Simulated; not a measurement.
# Collinear magnetic orders of GdIn

Wanted: the moments of GdIn and the energy of each order that was tried.

Method: PBEsol with U = 6 eV on Gd f; plane-wave spin-polarised DFT, collinear, default PAW files, self-consistent single point.

**1. The structure**

Symmetry: P4/mmm, No. 123, tetragonal system. The conventional cell has a = 3.830 Å, b = 3.830 Å, c = 3.640 Å, α = 90.00°, β = 90.00°, γ = 90.00°. Nearest to Gd lie 8 In at 3.26 Å and 2 Gd at 3.64 Å. In has 8 Gd at 3.26 Å and 2 In at 3.64 Å nearest. Farther neighbours are not listed.

**2. Start 1: ferro +**

The first start has every moment pointing the same way.

input.yaml reads:

```yaml
crystal:
  lattice:
    - [3.83, 0.0, 0.0]
    - [0.0, 3.83, 0.0]
    - [0.0, 0.0, 3.64]
  atoms:
    - { symbol: Gd, position: [0.0, 0.0, 0.0], spin: 7.0 }
    - { symbol: In, position: [0.5, 0.5, 0.5] }
magnetization:
  spin_polarized: true
kpoints:
  mp_grid: { grid: [12, 12, 12] }
hamiltonian:
  xc: pbesol
  hubbard: { sites: [{ species: Gd, l: f, u_eff: 6.0 }] }
scf:
  occupations: { method: fermi_dirac, width: 0.1 }
  lower_state_search: "off"
checkpoint:
  write: ground.run
  compress: false
  write_wavefunctions: false
  write_every: 100000
output:
  write_density: true
  write_potential: true
  elf: true
  volumetric_format: npy
```

Command:

```
$ dft run input.yaml --threads 2 --pin off --max-ram 5120MiB --backend cpu --events-out ev --progress --plain --runs-dir out
```

Numbers of over 12 decimals in the logs are rounded to 6 here.

The program printed:

```text
Gd: projections on atomic orbitals take those of the free atom [Kr 4d10] 4f7 5s2 5p6 5d1 6s2, of charge +0.00 (hamiltonian.pseudopotentials.projection_atoms); the dataset's partial waves leave at most 2.5e-4 of an orbital's norm unspanned inside its sphere
In: projections on atomic orbitals take those of the free atom [Kr] 4d10 5s2 5p1, of charge +0.00 (hamiltonian.pseudopotentials.projection_atoms); the dataset's partial waves leave at most 3.8e-6 of an orbital's norm unspanned inside its sphere
Engine: dft, aarch64-unknown-linux-gnu
Pseudopotentials: kind: paw
Pseudopotential: Gd, paw, valence charge 18, recommended cutoff 420 eV (normal), Gd.paw
Pseudopotential: In, paw, valence charge 13, recommended cutoff 420 eV (normal), In.paw
Functional definition: PBEsol
  exchange = pbesol_x
  correlation = pbesol_c
Crystal: 2 atoms, lattice volume = 53.395 Å³
Basis set: ecut = 420 eV, 1029 PW (Γ)
Bands: 23, of which v1, the nominal top of the filled ones, is band 16 counted from 1 (15 counted from 0)
Symmetry: 16 space group operations
Space group: P4/mmm (ITA 123), of the structure as read, at distance tolerance 3.8e-5 Å
Magnetic group: BNS 123.339 (UNI 999), of the structure as read, at distance tolerance 3.8e-5 Å
k-points: 196 of 1728
Non-local potential: Gd, projectors of the file, l = 0: 3, l = 1: 2, l = 2: 2, l = 3: 3
Non-local potential: In, projectors of the file, l = 0: 2, l = 1: 2, l = 2: 2, l = 3: 2
PAW form: soft (Blöchl's): semilocal exchange-correlation on the pseudo side does not see the compensation charge
PAW frozen core: Gd, regenerated for the run's functional, and the local potential with it (the file was generated under x = pbe(κ = 0.804, μ = 0.219515), c = pbe(β = 0.066725))
PAW frozen core: In, regenerated for the run's functional, and the local potential with it (the file was generated under x = pbe(κ = 0.804, μ = 0.219515), c = pbe(β = 0.066725))
PAW one-centre angular grid: Gd, 590 points (default); XC on 64 Gauss nodes
PAW one-centre angular grid: In, 590 points (default); XC on 64 Gauss nodes
Initial density: superposition of atomic densities (chi_scale 0.1, normalization cell)
Starting moments: Σ|m| = 7 μB on 1 of 2 sites
Initial wavefunctions: pseudopotential atomic-orbital guess
Functional: x = pbesol(κ = 0.804, μ = 0.123457), c = pbesol(β = 0.046)
SCF iter   1: F=—  HF=-14751.910642 eV  |F-HF|=—  |Δ(HF+E_count)|=         —  Δρ=2.37e-1 (↑1.87e-1 ↓2.37e-1)  dr2=1.46e0  dr2_m=2.19e1  M=7.767 μB ∫|m|=7.794 μB  β_m=1.00  ethr=3.10e-3  ⟨swp⟩=5.2  Hψ=35198  notcnv=0
preconditioner: auto → Kerker (q_TF=auto, 2.492 Å⁻¹)  [metal: Δε(μ)=0.009 eV  Ē_g=13.950 eV  σ=0.100 eV  W_gap=0.02  n_scr=18 (ndim 8)  ℏωp=27.4 eV  f_vac=0.000  D(μ)=1.66/eV (n_scr^D=10)]
spin=Collinear: Kerker preconditioning applied to the charge; magnetization (m = ρ↑ − ρ↓) channel mixes plain (no charge-response kernel on spin).
SCF iter   2: F=—  HF=-14747.901822 eV  |F-HF|=—  |Δ(HF+E_count)|=    4.01e0  Δρ=3.25e-2 (↑9.82e-3 ↓3.25e-2)  dr2=6.33e-1  dr2_m=1.35e-1  M=7.514 μB ∫|m|=7.587 μB  β_m=0.30  ethr=3.10e-3  ⟨swp⟩=2.5  Hψ=22244  notcnv=0  defer=281
SCF iter   3: F=—  HF=-14751.452721 eV  |F-HF|=—  |Δ(HF+E_count)|=    3.55e0  Δρ=1.61e-2 (↑1.56e-2 ↓1.61e-2)  dr2=4.76e-2  dr2_m=1.12e-1  M=7.492 μB ∫|m|=7.567 μB  β_m=0.30  ethr=2.04e-3  ⟨swp⟩=2.7  Hψ=18932  notcnv=0  defer=281
SCF iter   4: F=—  HF=-14752.937015 eV  |F-HF|=—  |Δ(HF+E_count)|=    1.48e0  Δρ=1.08e-2 (↑1.08e-2 ↓9.92e-3)  dr2=1.10e-2  dr2_m=5.05e-2  M=7.466 μB ∫|m|=7.543 μB  β_m=0.30  ethr=1.53e-4  ⟨swp⟩=3.0  Hψ=21274  notcnv=0  defer=268
SCF iter   5: F=—  HF=-14753.646404 eV  |F-HF|=—  |Δ(HF+E_count)|=   7.09e-1  Δρ=9.64e-3 (↑9.64e-3 ↓5.65e-3)  dr2=4.96e-3  dr2_m=2.82e-2  M=7.449 μB ∫|m|=7.528 μB  β_m=0.30  ethr=3.56e-5  ⟨swp⟩=2.5  Hψ=18011  notcnv=0  defer=250
SCF iter   6: F=—  HF=-14753.972228 eV  |F-HF|=—  |Δ(HF+E_count)|=   3.26e-1  Δρ=6.77e-3 (↑6.77e-3 ↓3.96e-3)  dr2=2.60e-3  dr2_m=1.39e-2  M=7.430 μB ∫|m|=7.510 μB  β_m=0.30  ethr=1.60e-5  ⟨swp⟩=2.0  Hψ=16050  notcnv=0  defer=250
SCF iter   7: F=—  HF=-14754.137211 eV  |F-HF|=—  |Δ(HF+E_count)|=   1.65e-1  Δρ=3.67e-3 (↑3.02e-3 ↓3.67e-3)  dr2=6.23e-4  dr2_m=5.25e-3  M=7.413 μB ∫|m|=7.494 μB  β_m=0.30  ethr=8.38e-6  ⟨swp⟩=2.4  Hψ=17549  notcnv=0  defer=250
SCF iter   8: F=—  HF=-14754.216039 eV  |F-HF|=—  |Δ(HF+E_count)|=   7.88e-2  Δρ=2.50e-3 (↑2.50e-3 ↓2.40e-3)  dr2=1.56e-5  dr2_m=2.93e-3  M=7.402 μB ∫|m|=7.484 μB  β_m=0.30  ethr=2.01e-6  ⟨swp⟩=2.3  Hψ=17209  notcnv=0  defer=237
SCF iter   9: F=—  HF=-14754.257201 eV  |F-HF|=—  |Δ(HF+E_count)|=   4.12e-2  Δρ=1.72e-3 (↑1.72e-3 ↓1.65e-3)  dr2=1.16e-5  dr2_m=1.38e-3  M=7.392 μB ∫|m|=7.475 μB  β_m=0.30  ethr=5.03e-8  ⟨swp⟩=3.1  Hψ=21977  notcnv=0  defer=231
SCF iter  10: F=—  HF=-14754.277789 eV  |F-HF|=—  |Δ(HF+E_count)|=   2.06e-2  Δρ=1.24e-3 (↑1.02e-3 ↓1.24e-3)  dr2=4.16e-5  dr2_m=6.19e-4  M=7.384 μB ∫|m|=7.468 μB  β_m=0.30  ethr=3.76e-8  ⟨swp⟩=2.6  Hψ=18271  notcnv=0  defer=229
SCF iter  11: F=—  HF=-14754.288290 eV  |F-HF|=—  |Δ(HF+E_count)|=   1.05e-2  Δρ=9.34e-4 (↑9.34e-4 ↓8.44e-4)  dr2=9.84e-6  dr2_m=3.84e-4  M=7.378 μB ∫|m|=7.462 μB  β_m=0.30  ethr=3.76e-8  ⟨swp⟩=3.1  Hψ=17946  notcnv=0  defer=229
SCF iter  12: F=—  HF=-14754.293445 eV  |F-HF|=—  |Δ(HF+E_count)|=   5.15e-3  Δρ=7.10e-4 (↑7.10e-4 ↓6.02e-4)  dr2=1.23e-5  dr2_m=2.08e-4  M=7.374 μB ∫|m|=7.457 μB  β_m=0.30  ethr=3.17e-8  ⟨swp⟩=2.0  Hψ=16623  notcnv=0  defer=229
SCF iter  13: F=—  HF=-14754.295985 eV  |F-HF|=—  |Δ(HF+E_count)|=   2.54e-3  Δρ=4.64e-4 (↑4.64e-4 ↓4.61e-4)  dr2=2.31e-7  dr2_m=1.04e-4  M=7.369 μB ∫|m|=7.453 μB  β_m=0.30  ethr=3.17e-8  ⟨swp⟩=2.0  Hψ=16660  notcnv=0  defer=229
SCF iter  14: F=—  HF=-14754.297295 eV  |F-HF|=—  |Δ(HF+E_count)|=   1.31e-3  Δρ=3.74e-4 (↑3.74e-4 ↓3.45e-4)  dr2=1.05e-6  dr2_m=6.30e-5  M=7.366 μB ∫|m|=7.450 μB  β_m=0.30  ethr=3.23e-10  ⟨swp⟩=8.5  Hψ=43876  notcnv=0
Mixer restart at iter 14: flushing history
spin-set hold released at iteration 14 (site moments contracting): the magnetisation degrees of freedom join the quasi-Newton model from the next iteration; the mixer history was flushed
SCF iter  15: F=—  HF=-14754.297954 eV  |F-HF|=—  |Δ(HF+E_count)|=   6.60e-4  Δρ=2.86e-4 (↑2.86e-4 ↓2.65e-4)  dr2=6.12e-7  dr2_m=3.71e-5  M=7.364 μB ∫|m|=7.448 μB  β_m=0.65  ethr=7.44e-10  ⟨swp⟩=3.3  Hψ=20439  notcnv=0
SCF iter  16: F=—  HF=-14754.298662 eV  |F-HF|=—  |Δ(HF+E_count)|=   7.08e-4  Δρ=8.86e-5 (↑8.86e-5 ↓6.91e-5)  dr2=1.26e-6  dr2_m=2.95e-6  M=7.355 μB ∫|m|=7.439 μB  β_m=0.82  ethr=7.44e-10  ⟨swp⟩=3.7  Hψ=21980  notcnv=0
SCF iter  17: F=—  HF=-14754.298671 eV  |F-HF|=—  |Δ(HF+E_count)|=   9.32e-6  Δρ=4.22e-5 (↑4.22e-5 ↓3.54e-5)  dr2=2.79e-7  dr2_m=7.16e-7  M=7.353 μB ∫|m|=7.437 μB  β_m=0.91  ethr=7.44e-10  ⟨swp⟩=2.8  Hψ=15817  notcnv=0
SCF iter  18: F=—  HF=-14754.298675 eV  |F-HF|=—  |Δ(HF+E_count)|=   3.76e-6  Δρ=1.24e-5 (↑1.24e-5 ↓9.48e-6)  dr2=1.29e-7  dr2_m=4.02e-8  M=7.351 μB ∫|m|=7.435 μB  β_m=0.80  ethr=7.44e-10  ⟨swp⟩=2.7  Hψ=15709  notcnv=0
SCF iter  19: F=-14754.298675 eV  HF=-14754.298675 eV  |F-HF|=2.82e-8  |Δ(HF+E_count)|=   9.71e-9  Δρ=7.86e-6 (↑7.86e-6 ↓4.72e-6)  dr2=1.42e-8  dr2_m=1.64e-8  M=7.351 μB ∫|m|=7.435 μB  ethr=3.23e-10  ⟨swp⟩=4.9  Hψ=32240  notcnv=0
SCF 1 converged in 19 iterations: F = -14754.298675 eV  dr2 = 1.42e-8
  greatest PAW one-centre occupation: 0.998 electrons in one spin orbital (limit 2), on the Gd atom at site 0 (counted from 0), in its partial waves of l = 0
SCF converged after 19 iterations
Magnetization: 7.3513 μB (19.1756 up, 11.8244 down)
Absolute magnetization: 7.4341 μB (∫|ρ↑−ρ↓|, with the PAW one-centre terms)
Spin contamination: 0.0245 ħ² per cell (⟨S²⟩ above its minimum at these occupations)
Per-site moments (μB) at R_I (Å): [(7.215363, 1.345967), (-0.032016, 1.345967)]
Free energy (F): -14754.298675 eV
Harris-Foulkes:  -14754.298675 eV  (|F-HF|=2.82e-8)
Internal energy: -14754.252542 eV  (E = F + TS)
E sigma→0 (E₀):  -14754.275609 eV
Entropy (-TS):   -0.046133 eV (-23.066 meV/atom)
Fermi energy:    12.804025 eV
--- Per-component energies (eV) ---
  E_band       = -41.433175
  E_kinetic    = 649.096143
  E_local      = -3019.686891  (includes V_loc(G=0)·N_el)
  E_nonlocal   = 654.723099
  E_hartree    = 1226.774530
  E_xc         = -447.148929
  E_vxc        = -354.842889  (∫ρ·V_xc dr)
  E_hubbard    = 0.054921  (on-site DFT+U / exact-exchange correction)
  E_vhub       = -20.923243  (the Hubbard potential's part of the band-sum identity)
  E_paw        = -10427.203959  (= ΣΔE_a)
  E_vpaw       = -403.346681  (= ΣTr[D̂ρ^β])
  E_aug_tail   = 0.000025  (compensation charges beyond the density's cutoff)
  E_ewald      = -3391.758555
  E_core_change = 0.897073  (= ΣΔE_core)
  E_smearing   = -0.046133  (= −TS)
  E_closure    = 0.000000  (closes the sum)
  Σ components = -14754.298675   (vs F -14754.298675, Δ=0.00e0)
--- Band table (eV; the first three rows and the last of 392) ---
  k-point 0 ↑: bands = [... 12 lower, 4.4043, 4.4043, 4.4167, 4.4202, 4.7001, 11.9463, 12.0089, 15.6657, ... 3 higher]
  k-point 1 ↑: bands = [... 12 lower, 4.4059, 4.4059, 4.4098, 4.4201, 4.8031, 11.9627, 12.0402, 15.1047, ... 3 higher]
  k-point 2 ↑: bands = [... 12 lower, 4.3935, 4.4110, 4.4110, 4.4198, 5.1036, 11.8448, 12.1287, 14.4010, ... 3 higher]
  k-point 195 ↓: bands = [... 12 lower, 10.3675, 15.5983, 15.5983, 15.6044, 15.6887, 15.7067, 15.7067, 15.8353, ... 3 higher]
Occupation matrices written to <dir>
```

The job ended after 36 s (2 threads of Arm Neoverse V1, shared host; peak memory 0.68 GiB).

The column dr2 measures how far the density is from self-consistency, as an energy; F and HF (Harris–Foulkes) agree once it is small.

Site moment by atom:

| atom | site moment (μB) |
| --- | --- |
| Gd1 | 7.22 |
| In2 | -0.03 |

The run ends ferromagnetic, with moments up to 7.22 μB.

Spin density in the ac plane at fractional y = 0.000, with atoms of Gd within 0.2 Å of it.

Values in e/Å³, 13 rows by 14 columns, each cell a mean:
```
11  7  2  0  0  0  0  0  0  0  0  1  3  8
 4  3  1  0  0  0  0  0  0  0  0  0  1  3
 1  0  0  0  0  0  0  0  0  0  0  0  0  0
 0  0  0  0  0  0  0  0  0  0  0  0  0  0
 0  0  0  0  0  0  0  0  0  0  0  0  0  0
 0  0  0  0  0  0  0  0  0  0  0  0  0  0
 0  0  0  0  0  0  0  0  0  0  0  0  0  0
 0  0  0  0  0  0  0  0  0  0  0  0  0  0
 0  0  0  0  0  0  0  0  0  0  0  0  0  0
 0  0  0  0  0  0  0  0  0  0  0  0  0  0
 2  1  0  0  0  0  0  0  0  0  0  0  1  2
 9  6  2  0  0  0  0  0  0  0  0  0  3  7
14  9  3  0  0  0  0  0  0  0  0  1  4 11
```
Columns run along a (3.8 Å), rows up along c (3.6 Å). Atoms in or near the plane, at fractional coordinates: Gd at (0.00, 0.00).

Valence density in the ac plane at fractional y = 0.000, with atoms of Gd within 0.2 Å of it. It is the smooth field of the valence electrons, not physical close to the nuclei.

Ten steps, logarithmic in the rise over the least value, from '0' (0 e/Å³) to '9' (13 e/Å³), each cell a mean:
```
99752000013589
87641000002468
65421000001245
33210000000123
11000000000001
00000000000000
00000000000000
00000000000000
22100000000012
54310000001235
77531000002467
98742000013579
99752000013689
```
Columns run along a (3.8 Å), rows up along c (3.6 Å). Atoms in or near the plane, at fractional coordinates: Gd at (0.00, 0.00).

ELF in the ac plane at fractional y = 0.000, with atoms of Gd within 0.2 Å of it. It is the smooth field of the valence electrons, not physical close to the nuclei.

Ten even steps from '0' (0.11) to '9' (0.83), each cell a mean:
```
58972001004897
99951011002699
88510022100268
43100134310023
00002344431000
00123455443210
11123455543211
00012444432000
22000234310012
87410023200157
99840012101589
69972001003898
16983001004995
```
Columns run along a (3.8 Å), rows up along c (3.6 Å). Atoms in or near the plane, at fractional coordinates: Gd at (0.00, 0.00).

**3. Run 2 (antiferro q=(1/2,1/2,1/2) +−)**

Wavevectors q are in fractions of the reciprocal vectors of the first cell as typed.

Now an order with opposed moments, at the same cutoff and smearing.

This order needs a doubled cell of 4 atoms.

input.yaml, the sections that differ from step 2:

```yaml
crystal:
  lattice:
    - [7.66, 0.0, 0.0]
    - [3.83, 3.83, 0.0]
    - [3.83, 0.0, 3.64]
  atoms:
    - { symbol: Gd, position: [0.0, 0.0, 0.0], spin: 7.0 }
    - { symbol: Gd, position: [0.5, 0.0, 0.0], spin: -7.0 }
    - { symbol: In, position: [0.75, 0.5, 0.5] }
    - { symbol: In, position: [0.25, 0.5, 0.5] }
kpoints:
  mp_grid: { grid: [6, 12, 12] }
# magnetization, hamiltonian, scf, checkpoint: as in step 2
# output: removed
```

The program printed:

```text
[...]
Crystal: 4 atoms, lattice volume = 106.790 Å³
Basis set: ecut = 420 eV, 2085 PW (Γ)
Bands: 46, of which v1, the nominal top of the filled ones, is band 31 counted from 1 (30 counted from 0)
Symmetry: 16 space group operations
[...]
k-points: 100 of 864
[...]
Starting moments: Σ|m| = 14 μB on 2 of 4 sites
Starting magnetic order: antiferromagnet; a translation exchanges its spin sublattices: spin-degenerate at every k-point
[...]
SCF iter   1: F=—  HF=-29503.938385 eV  |F-HF|=—  |Δ(HF+E_count)|=         —  Δρ=2.14e-1 (↑2.14e-1 ↓2.14e-1)  dr2=2.97e0  dr2_m=4.40e1  M=0.000 μB ∫|m|=15.034 μB  β_m=1.00  ethr=3.10e-3  ⟨swp⟩=5.8  Hψ=16956  notcnv=0  defer=27
[...]
SCF iter  17: F=-29508.574524 eV  HF=-29508.574524 eV  |F-HF|=4.31e-9  |Δ(HF+E_count)|=   3.29e-7  Δρ=1.50e-6 (↑1.50e-6 ↓1.50e-6)  dr2=9.97e-9  dr2_m=5.40e-10  M=0.000 μB ∫|m|=14.618 μB  ethr=1.42e-10  ⟨swp⟩=1.5  Hψ=13146  notcnv=0
SCF 1 converged in 17 iterations: F = -29508.574524 eV  dr2 = 9.97e-9
[...]
SCF converged after 17 iterations
Magnetization: 0.0000 μB (31.0000 up, 31.0000 down)
Absolute magnetization: 14.6228 μB (∫|ρ↑−ρ↓|, with the PAW one-centre terms)
[...]
Per-site moments (μB) at R_I (Å): [(7.163354, 1.345967), (-7.163354, 1.345967), (-1.8407198256563332e-16, 1.345967), (1.8672558340867665e-17, 1.345967)]
Free energy (F): -29508.574524 eV
[...]
Internal energy: -29508.497430 eV  (E = F + TS)
E sigma→0 (E₀):  -29508.535977 eV
Entropy (-TS):   -0.077094 eV (-19.273 meV/atom)
Fermi energy:    12.776881 eV
[...]
Occupation matrices written to <dir>
```

The job ended after 30 s (2 threads; peak memory 1 GiB; 58 s of CPU time).

Site moment by atom:

| atom | site moment (μB) |
| --- | --- |
| Gd1 | 7.16 |
| Gd2 | -7.16 |
| In3 | 0.00 |
| In4 | 0.00 |

The run ends antiferromagnetic, with moments up to 7.16 μB, 5.71 meV an atom above the first run in free energy.

**4. Run 3 (antiferro q=(0,0,1/2) +−)**

A self-consistent run from these starting moments shows which magnetic state they lead to.

This order needs a doubled cell of 4 atoms.

This run holds the same structure in another cell (a 7.660 → 3.830 Å, b 5.416 → 3.830 Å, c 5.284 → 7.280 Å, α 59.2 → 90.0°, β 43.5 → 90.0°, γ 45.0 → 90.0°).

input.yaml, the sections that differ from step 3:

```yaml
crystal:
  lattice:
    - [3.83, 0.0, 0.0]
    - [0.0, 3.83, 0.0]
    - [0.0, 0.0, 7.28]
  atoms:
    - { symbol: Gd, position: [0.0, 0.0, 0.0], spin: 7.0 }
    - { symbol: Gd, position: [0.0, 0.0, 0.5], spin: -7.0 }
    - { symbol: In, position: [0.5, 0.5, 0.25] }
    - { symbol: In, position: [0.5, 0.5, 0.75] }
kpoints:
  mp_grid: { grid: [12, 12, 6] }
# magnetization, hamiltonian, scf, checkpoint: as in step 3
```

The program printed:

```text
[...]
Crystal: 4 atoms, lattice volume = 106.790 Å³
Basis set: ecut = 420 eV, 2089 PW (Γ)
Bands: 46, of which v1, the nominal top of the filled ones, is band 31 counted from 1 (30 counted from 0)
Symmetry: 16 space group operations
[...]
k-points: 112 of 864
[...]
Starting moments: Σ|m| = 14 μB on 2 of 4 sites
[...]
Per-site moments (μB) at R_I (Å): [(7.258642, 1.345967), (-7.258642, 1.345967), (7.405665204474545e-16, 1.345967), (-7.481793687128856e-16, 1.345967)]
Free energy (F): -29508.633009 eV
[...]
Internal energy: -29508.563771 eV  (E = F + TS)
E sigma→0 (E₀):  -29508.598390 eV
Entropy (-TS):   -0.069239 eV (-17.310 meV/atom)
Fermi energy:    12.776493 eV
[...]
Occupation matrices written to <dir>
[key lines of the parts left out:]
SCF converged after 12 iterations
Magnetization: 0.0000 μB (31.0000 up, 31.0000 down)
```

Elapsed: 25 s, on 2 threads; peak memory 1.1 GiB; 50 s of CPU time.

Site moment by atom:

| atom | site moment (μB) |
| --- | --- |
| Gd1 | 7.26 |
| Gd2 | -7.26 |
| In3 | 0.00 |
| In4 | 0.00 |

The run ends antiferromagnetic, with moments up to 7.26 μB, 8.91 meV an atom below the first run in free energy.

**5. Order 4, typed as antiferro q=(0,1/2,0) +−**

A self-consistent run from these starting moments shows which magnetic state they lead to.

This order needs a doubled cell of 4 atoms.

This run holds the same structure in another cell (b 3.830 → 7.660 Å, c 7.280 → 3.640 Å).

input.yaml, the sections that differ from step 4:

```yaml
crystal:
  lattice:
    - [3.83, 0.0, 0.0]
    - [0.0, 7.66, 0.0]
    - [0.0, 0.0, 3.64]
  atoms:
    - { symbol: Gd, position: [0.0, 0.0, 0.0], spin: 7.0 }
    - { symbol: Gd, position: [0.0, 0.5, 0.0], spin: -7.0 }
    - { symbol: In, position: [0.5, 0.25, 0.5] }
    - { symbol: In, position: [0.5, 0.75, 0.5] }
kpoints:
  mp_grid: { grid: [12, 6, 12] }
# magnetization, hamiltonian, scf, checkpoint: as in step 4
```

The program printed:

```text
[...]
Crystal: 4 atoms, lattice volume = 106.790 Å³
Basis set: ecut = 420 eV, 2077 PW (Γ)
Bands: 46, of which v1, the nominal top of the filled ones, is band 31 counted from 1 (30 counted from 0)
Symmetry: 8 space group operations
[...]
k-points: 196 of 864
[...]
Starting moments: Σ|m| = 14 μB on 2 of 4 sites
[...]
Per-site moments (μB) at R_I (Å): [(7.286718, 1.345967), (-7.286718, 1.345967), (-3.728279744136114e-16, 1.345967), (4.0274645566475576e-16, 1.345967)]
Free energy (F): -29508.651679 eV
[...]
Internal energy: -29508.586728 eV  (E = F + TS)
E sigma→0 (E₀):  -29508.619204 eV
Entropy (-TS):   -0.064951 eV (-16.238 meV/atom)
Fermi energy:    12.788833 eV
[...]
Occupation matrices written to <dir>
[key lines of the parts left out:]
SCF converged after 13 iterations
Magnetization: 0.0000 μB (31.0000 up, 31.0000 down)
```

It took 60 s on 2 threads; peak memory 1.6 GiB.

The run ends antiferromagnetic, with moments up to 7.29 μB, 13.6 meV an atom below the first run in free energy.

(Continued in part 2 of 2.)

[Logs and program files are shortened in this print: banners, set-up blocks, solver, clock and traceback lines can be left out without a mark of their own.]

[Logs are printed without paths, hosts, clocks, repeated set-up lines and the standing remarks that a program may print on its own settings, such as how far it seeks lower states.]

[Hosts, paths, dates, database ids (printed as entryN), source tags and the programs' standing remarks are cut or masked in the printed files.]

[Where a cell is said to come from a database of computed structures, the database is the Materials Project.]
